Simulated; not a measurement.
# HfS2 (model structure): what the settings do to the optical spectrum

Aim: to see which settings the spectrum of HfS2 (model structure) depends on, and what each costs. The structure is a model built here, which may or may not match a known phase.

Program: an electronic-structure code. Level of theory: DFT, PBE, plane-wave PAW, default files, scalar-relativistic, independent-particle optical response without local fields. Results are calculated unless marked as measured.

## Step 1: Set-up

The cell holds 3 atoms: 1 Hf and 2 S. Cell: a = 3.549 Å, b = 3.549 Å, c = 29.615 Å, α = 90.0°, β = 90.0°, γ = 60.0°. All Ti replaced by Hf in a single layer of TiS2. Vacuum lies along c. The height across the vacuum is the one that the program set for its solve, not the one typed.

## Step 2: Relaxation

Spectra hang on bond lengths, so the cell is first brought to its minimum.

This step: DFT, PBE, plane-wave PAW, default files, scalar-relativistic, relaxation.

Contents of input.yaml:

```yaml
crystal:
  lattice:
    - [3.54945476, 0.0, 0.0]
    - [1.77486281, 3.07383979, 0.0]
    - [0.0, 0.0, 18.80506101]
  atoms:
    - { symbol: Hf, position: [0.0, 0.0, 0.50008804] }
    - { symbol: S, position: [0.33278501, 0.33278501, 0.57730387] }
    - { symbol: S, position: [0.66604039, 0.66604039, 0.42269613] }
  periodic: [true, true, false]
kpoints:
  mp_grid: { grid: [7, 7, 1] }
scf:
  occupations: { method: fermi_dirac, width: 0.05 }
hamiltonian:
  xc: pbe
  pseudopotentials: { kind: paw }
output:
  forces: true
  stress: true
relax:
  f_tol: 0.02
  max_steps: 50
  cell: {}
```

On the command line:

```console
dft run input.yaml --threads 4 --pin off --max-ram 8192MiB --backend cpu --events-out ev --progress --plain --runs-dir out
```

Numbers of over 12 decimals in the logs are rounded to 6 here.

Output:

```text
[...]
F+E_penalty+E_count = -17530.20165546 eV   max|allowed force component| = 7.491e-3 eV/Å   (the final SCF, on the basis selected at the relaxed cell)
  cell:  # Å, volume = 342.4028 Å³
    - [3.653834, -8.07359478482496e-5, 0]
    - [1.826986, 3.164273, 0]
    - [0, 0, 29.614816]
  atoms:
    - { symbol: Hf, position: [-0.000334013, -0.000334013, 0.317513] }
    - { symbol: S, position: [0.332912, 0.332912, 0.366288] }
    - { symbol: S, position: [0.666247, 0.666247, 0.268738] }
[key lines of the parts left out:]
SCF converged after 8 iterations
Free energy (F): -17530.201655 eV
Fermi energy:    -5.763268 eV
P = ½ c Tr σ = 0.0041 N/m
```

It took 5.9 s on 4 threads of AMD EPYC 9R45, shared host; peak memory 0.67 GiB.

With the open boundary the program solves in a cell lengthened to 29.6 Å along the normal; volumes below are of that cell.

Relaxation path:

| step | energy less that of the first step (eV) | largest force component (eV/Å) | volume (Å³) |
| --- | --- | --- | --- |
| 1 | 0.0000 | 0.5073 | 323.11 |
| 2 | -0.0725 | 0.2185 | 341.36 |
| 3 | -0.0741 | 0.1222 | 345.08 |
| 4 | -0.0766 | 0.0079 | 342.40 |
| 5* | -0.0772 | 0.0075 | 342.40 |

Relaxation steps marked * repeat the geometry before them on a plane-wave basis chosen anew for their cell, so energy and pressure can jump there.

Forces are held to the 2 operations that the run works with; a distortion that breaks them can't arise in this run.

| cell as run | before | after | change |
| --- | --- | --- | --- |
| a (Å) | 3.549 | 3.654 | +2.9 % |
| b (Å) | 3.549 | 3.654 | +2.9 % |

Final coordinates:

```xyz
3
Lattice="3.6538 -0.0001 0.0000 1.8270 3.1643 0.0000 0.0000 0.0000 29.6148" Properties=species:S:1:pos:R:3
Hf   -0.0018   -0.0011    9.4031
S     1.8246    1.0534   10.8475
S     3.6516    2.1081    7.9586
```

The relaxation ends with a largest force component of 0.0075 eV/Å.

## Step 3: Spectrum

With the density converged, the vertical transitions are summed over the zone.

This step: DFT, PBE, plane-wave PAW, default files, scalar-relativistic, independent-particle optical response without local fields.

Contents of input.yaml:

```yaml
crystal:
  lattice:
    - [3.6538336442, -8.07359e-05, 0.0]
    - [1.8269863171, 3.1642726341, 0.0]
    - [0.0, 0.0, 17.89]
  atoms:
    - { symbol: Hf, position: [-0.000334013, -0.000334013, 0.500000718] }
    - { symbol: S, position: [0.332912296, 0.332912296, 0.5807413478] }
    - { symbol: S, position: [0.666247117, 0.666247117, 0.4192586522] }
kpoints:
  mp_grid: { grid: [7, 7, 1] }
scf:
  occupations: { method: fixed }
hamiltonian:
  xc: pbe
  pseudopotentials: { kind: paw }
output:
  optics:
    e_range: [0, 15]
    de: 0.05
    sigma: 0.1
    nscf_kmesh: { grid: [18, 18, 1] }
    bands: { spectra_wanted_up_to: 15 }
```

Output:

```text
[...]
Crystal: 3 atoms, lattice volume = 206.842 Å³
Basis set: ecut = 420 eV, 3935 PW (Γ)
Bands: 23, of which v1, the nominal top of the filled ones, is band 19 counted from 1 (18 counted from 0)
[...]
k-points: 16 of 49 (time reversal used)
[...]
SCF 1 converged in 11 iterations: F = -17530.201673 eV  dr2 = 1.20e-12
[...]
SCF converged after 11 iterations
Free energy (F): -17530.201673 eV
[...]
Fermi energy:    -1.444548 eV
[...]
(head of the table of spectra)
# eps_inf(xx yy zz) = 4.149647 4.149647 2.825131
# eps_inf_bands = all
# eps_inf_summed_bands(xx yy zz) = 4.135407 4.135407 2.810379
# eps_inf_completed(xx yy zz) = 4.149647 4.149647 2.825131
# k_sum = mesh_cells
# eps2_relative_error = 0.0012
# eps_inf_relative_error = 0.0038
# f_sum_n_eff(xx yy zz) = 21.189594 21.189590 21.120987 of n_electrons = 38.000000
# f_sum_n_eff_momentum_only(xx yy zz) = 22.968097 22.968096 22.969410
# n_bands = 60
# n_bands_set_by = photon_energy
# valid_up_to_ev = 20.511131
# evaluated_top_ev = 84.350000
# all_electron_strengths = true
# band_completion = completed
# lanczos_steps = 7
# wanted_up_to_ev = 15.000000
# change_inside_cells = 0.0002 (estimated)
```

Wall time 25 s (4 threads); peak memory 1.9 GiB.

Numbers from this step:

```
static polarisability along x                         : 4.484 Å
onset (0.5 % absorbance, or the direct gap if higher) : 2.071 eV
strongest absorbance peak                             : 2.571 eV
peak absorbance                                       : 20.71 %
least direct gap on the mesh                          : 2.071 eV
bands summed                                          : 60
spectra valid up to                                   : 20.51 eV
program's estimate of the k-sum error in Im epsilon   : 0.12 %
electrons in the f-sum                                : 21.19
```

The absorbance of the free sheet, E ∥ x or y has structure finer than the step of the table below, so its rows give means over 0.5 eV, whole bins alone (the curve runs from 0 to 15 eV). Peaks (eV: height): 2.55: 20.6, 4.60: 7.08, 5.35: 18.2, 6.35: 18.4, 8.80: 12.0, 9.80: 11.6, 13.35: 9.44.

Absorbance of the free sheet, E ∥ x or y against photon energy; means over each step:

photon energy (eV), absorbance of the free sheet, E ∥ x or y (%) and a bar:
```
      1.5        0.0 
      2.0        1.7 ###
      2.5       15.3 ##############################
      3.0        8.6 #################
      3.5        3.9 ########
      4.0        3.1 ######
      4.5        5.3 ##########
      5.0        6.6 #############
      5.5       15.5 ##############################
      6.0       14.8 #############################
      6.5       15.1 #############################
      7.0       14.3 ############################
      7.5       10.3 ####################
      8.0        9.8 ###################
      8.5        9.3 ##################
      9.0       10.4 ####################
      9.5        9.5 ##################
     10.0       10.8 #####################
     10.5        7.3 ##############
     11.0        6.4 ############
     11.5        5.9 ###########
     12.0        7.3 ##############
     12.5        7.0 ##############
     13.0        7.2 ##############
     13.5        7.9 ###############
     14.0        7.1 ##############
     14.5        5.3 ##########
```

## Step 4: Sum at the mesh points, 18×18×1

How good is the plain sum over mesh points?

Changes to input.yaml since step 3:

```diff
@@ -22,2 +22,3 @@
     nscf_kmesh: { grid: [18, 18, 1] }
+    kdotp_interpolation: "off"
     bands: { spectra_wanted_up_to: 15 }
```

Output:

```text
[...]
Crystal: 3 atoms, lattice volume = 206.842 Å³
Basis set: ecut = 420 eV, 3935 PW (Γ)
Bands: 23, of which v1, the nominal top of the filled ones, is band 19 counted from 1 (18 counted from 0)
[...]
k-points: 16 of 49 (time reversal used)
[...]
SCF 1 converged in 11 iterations: F = -17530.201673 eV  dr2 = 1.20e-12
[...]
SCF converged after 11 iterations
Free energy (F): -17530.201673 eV
[...]
Fermi energy:    -1.444548 eV
[...]
(head of the table of spectra)
# eps_inf(xx yy zz) = 4.150349 4.150349 2.825015
# eps_inf_bands = all
# eps_inf_summed_bands(xx yy zz) = 4.136109 4.136109 2.810263
# eps_inf_completed(xx yy zz) = 4.150349 4.150349 2.825015
# k_sum = mesh_points (output.optics.kdotp_interpolation: off)
# eps_inf_relative_error = 0.0002
# f_sum_n_eff(xx yy zz) = 21.192989 21.193022 21.125543 of n_electrons = 38.000000
# f_sum_n_eff_momentum_only(xx yy zz) = 22.967907 22.967909 22.969414
# n_bands = 60
# n_bands_set_by = photon_energy
# valid_up_to_ev = 20.671104
# evaluated_top_ev = 84.300000
# all_electron_strengths = true
# band_completion = completed
# lanczos_steps = 7
# wanted_up_to_ev = 15.000000
```

Wall time 15 s (4 threads); peak memory 1.5 GiB; 54 s of CPU time.

Read-outs, printed or worked out from the files:

| Quantity | Value |
| --- | --- |
| static polarisability along x | 4.485 Å |
| spectra valid up to | 20.67 eV |

The sum runs over mesh points 0.11 Å⁻¹ apart with no interpolation, so peaks are partly noise of the mesh and static values carry its error.

The absorbance of the free sheet has structure finer than the step of the table below, so its rows give means over 0.5 eV, whole bins alone (the curve runs from 0 to 15 eV). Peaks (eV: height): base run 2.55: 20.6, 4.60: 7.08, 5.35: 18.2, 6.35: 18.4, 8.80: 12.0, 9.80: 11.6, 13.35: 9.44; sum at the mesh points, 18×18×1 2.80: 19.2, 5.35: 18.1, 5.75: 16.0, 6.10: 19.0, 7.10: 15.3, 8.85: 11.9, 9.75: 13.1.

The runs together. The absorbance of the free sheet by photon energy; means over each step:

| photon energy (eV) | base run (%) | sum at the mesh points, 18×18×1 (%) |
| --- | --- | --- |
| 1.5 | 0 | 0 |
| 2.0 | 1.65 | 1.65 |
| 2.5 | 15.3 | 14.9 |
| 3.0 | 8.56 | 7.92 |
| 3.5 | 3.89 | 4.81 |
| 4.0 | 3.14 | 3.14 |
| 4.5 | 5.31 | 5.30 |
| 5.0 | 6.58 | 6.43 |
| 5.5 | 15.5 | 15.8 |
| 6.0 | 14.8 | 14.8 |
| 6.5 | 15.1 | 14.8 |
| 7.0 | 14.3 | 14.3 |
| 7.5 | 10.3 | 10.4 |
| 8.0 | 9.78 | 9.83 |
| 8.5 | 9.32 | 9.14 |
| 9.0 | 10.4 | 10.4 |
| 9.5 | 9.46 | 9.45 |
| 10.0 | 10.8 | 10.4 |
| 10.5 | 7.29 | 7.63 |
| 11.0 | 6.41 | 6.43 |
| 11.5 | 5.86 | 5.89 |
| 12.0 | 7.25 | 7.22 |
| 12.5 | 7.03 | 6.98 |
| 13.0 | 7.24 | 7.10 |
| 13.5 | 7.88 | 8.02 |
| 14.0 | 7.11 | 7.09 |
| 14.5 | 5.26 | 5.27 |

The static polarisability stays at 4.48 Å and the least direct gap stays at 2.07 eV, in 60 % of the base run's time.

## Step 5: Norm-conserving files

Norm-conserving potentials need a higher cutoff and treat the core region otherwise than PAW, so they check the potentials.

This step: DFT, PBE, plane waves, norm-conserving files, scalar-relativistic, independent-particle optical response without local fields.

Changes to input.yaml since step 4:

```diff
@@ -15,3 +15,3 @@
   xc: pbe
-  pseudopotentials: { kind: paw }
+  pseudopotentials: { kind: nc }
 output:
@@ -22,3 +22,2 @@
     nscf_kmesh: { grid: [18, 18, 1] }
-    kdotp_interpolation: "off"
     bands: { spectra_wanted_up_to: 15 }
```

Output:

```text
[...]
Crystal: 3 atoms, lattice volume = 206.842 Å³
Basis set: ecut = 789.130201 eV, 10491 PW (Γ)
Bands: 16, of which v1, the nominal top of the filled ones, is band 12 counted from 1 (11 counted from 0)
[...]
k-points: 16 of 49 (time reversal used)
[...]
SCF 1 converged in 11 iterations: F = -2138.664370 eV  dr2 = 6.57e-9
[...]
SCF converged after 11 iterations
Free energy (F): -2138.664370 eV
[...]
Fermi energy:    -2.028378 eV
[...]
(head of the table of spectra)
# eps_inf(xx yy zz) = 4.088503 4.088498 2.798117
# eps_inf_bands = all
# eps_inf_summed_bands(xx yy zz) = 4.080950 4.080945 2.790120
# eps_inf_completed(xx yy zz) = 4.088503 4.088498 2.798117
# k_sum = mesh_cells
# eps2_relative_error = 0.0013
# eps_inf_relative_error = 0.0038
# f_sum_n_eff(xx yy zz) = 20.767196 20.767196 20.711894 of n_electrons = 24.000000
# f_sum_n_eff_momentum_only(xx yy zz) = 22.535724 22.535732 22.541075
# n_bands = 53
# n_bands_set_by = photon_energy
# valid_up_to_ev = 20.539602
# evaluated_top_ev = 84.400000
# band_completion = completed
# lanczos_steps = 10
# wanted_up_to_ev = 15.000000
# change_inside_cells = 0.0001 (estimated)
```

The job ended after 42 s (4 threads; peak memory 2.8 GiB).

Read-outs, printed or worked out from the files:

```
static polarisability along x                         : 4.397 Å
onset (0.5 % absorbance, or the direct gap if higher) : 2.100 eV
strongest absorbance peak                             : 2.589 eV
peak absorbance                                       : 20.72 %
least direct gap on the mesh                          : 2.100 eV
bands summed                                          : 53
spectra valid up to                                   : 20.54 eV
program's estimate of the k-sum error in Im epsilon   : 0.13 %
electrons in the f-sum                                : 20.77
```

The absorbance of the free sheet has structure finer than the step of the table below, so its rows give means over 0.5 eV, whole bins alone (the curve runs from 0 to 15 eV). Peaks (eV: height): base run 2.55: 20.6, 4.60: 7.08, 5.35: 18.2, 6.35: 18.4, 8.80: 12.0, 9.80: 11.6, 13.35: 9.44; norm-conserving files 2.60: 20.7, 5.35: 18.4, 6.35: 18.4, 8.80: 12.1, 9.80: 11.6, 12.30: 8.84, 13.35: 9.31.

The runs together. The absorbance of the free sheet by photon energy; means over each step:

| photon energy (eV) | base run (%) | norm-conserving files (%) |
| --- | --- | --- |
| 1.5 | 0 | 0 |
| 2.0 | 1.65 | 1.35 |
| 2.5 | 15.3 | 14.9 |
| 3.0 | 8.56 | 8.83 |
| 3.5 | 3.89 | 3.96 |
| 4.0 | 3.14 | 3.12 |
| 4.5 | 5.31 | 5.25 |
| 5.0 | 6.58 | 6.22 |
| 5.5 | 15.5 | 15.6 |
| 6.0 | 14.8 | 14.8 |
| 6.5 | 15.1 | 15.1 |
| 7.0 | 14.3 | 14.3 |
| 7.5 | 10.3 | 10.4 |
| 8.0 | 9.78 | 9.77 |
| 8.5 | 9.32 | 9.32 |
| 9.0 | 10.4 | 10.5 |
| 9.5 | 9.46 | 9.53 |
| 10.0 | 10.8 | 10.8 |
| 10.5 | 7.29 | 7.34 |
| 11.0 | 6.41 | 6.51 |
| 11.5 | 5.86 | 5.89 |
| 12.0 | 7.25 | 7.36 |
| 12.5 | 7.03 | 7.16 |
| 13.0 | 7.24 | 7.28 |
| 13.5 | 7.88 | 7.86 |
| 14.0 | 7.11 | 6.76 |
| 14.5 | 5.26 | 4.95 |

The static polarisability goes from 4.48 to 4.40 Å, the least direct gap goes from 2.07 to 2.10 eV, the onset goes from 2.07 to 2.10 eV and the strongest peak goes from 2.57 to 2.59 eV, at 1.7 times the base run's time.

## Step 6: Runs side by side

Times are for 4 threads of AMD EPYC 9R45, shared host. The series side by side:

| no. | run | static polarisability along x (Å) | least direct gap on the mesh (eV) | time | memory (GiB) |
| --- | --- | --- | --- | --- | --- |
| 1 | spectrum | 4.484 | 2.071 | 25 s | 1.9 |
| 2 | sum at the mesh points, 18×18×1 (k not converged) | 4.485 | 2.071 | 15 s | 1.5 |
| 3 | norm-conserving files | 4.397 | 2.100 | 42 s | 2.8 |

## Step 7: What came out

| Property | Result |
| --- | --- |
| static polarisability along x | 4.48 Å |
| onset (0.5 % absorbance, or the direct gap if higher) | 2.07 eV |
| strongest absorbance peak | 2.57 eV |
| peak absorbance | 20.7 % |

**Reading.** The static polarisability moves most in “norm-conserving files” (-2 %). It changes by under 1 % in “sum at the mesh points, 18×18×1”. Lines 0.1 eV wide carry a tail of absorption under the direct gap, past the threshold already at 1.99 eV. Across the runs of step 6 the static polarisability along x runs from 4.397 Å (norm-conserving files) to 4.485 Å (sum at the mesh points, 18×18×1 (k not converged)), while the wall time spans a factor of 2.9. Excitons and phonon-assisted transitions are missing, and so are local fields; PBE gaps are as a rule too small, which pulls the onset down and the polarisability up. In the base run ε includes the program's bounded estimate of what the bands above those summed add. Spin-orbit coupling is left out although heavy atoms are present. In the base run the cell is 17.9 Å high, and the in-plane polarisability is (ε − 1) times that height over 4π; a run in another cell uses its own height.

[Logs are printed without paths, hosts, clocks, repeated set-up lines and the standing remarks that a program may print on its own settings, such as how far it seeks lower states.]

[Hosts, paths, dates, database ids (printed as entryN), source tags and the programs' standing remarks are cut or masked in the printed files.]
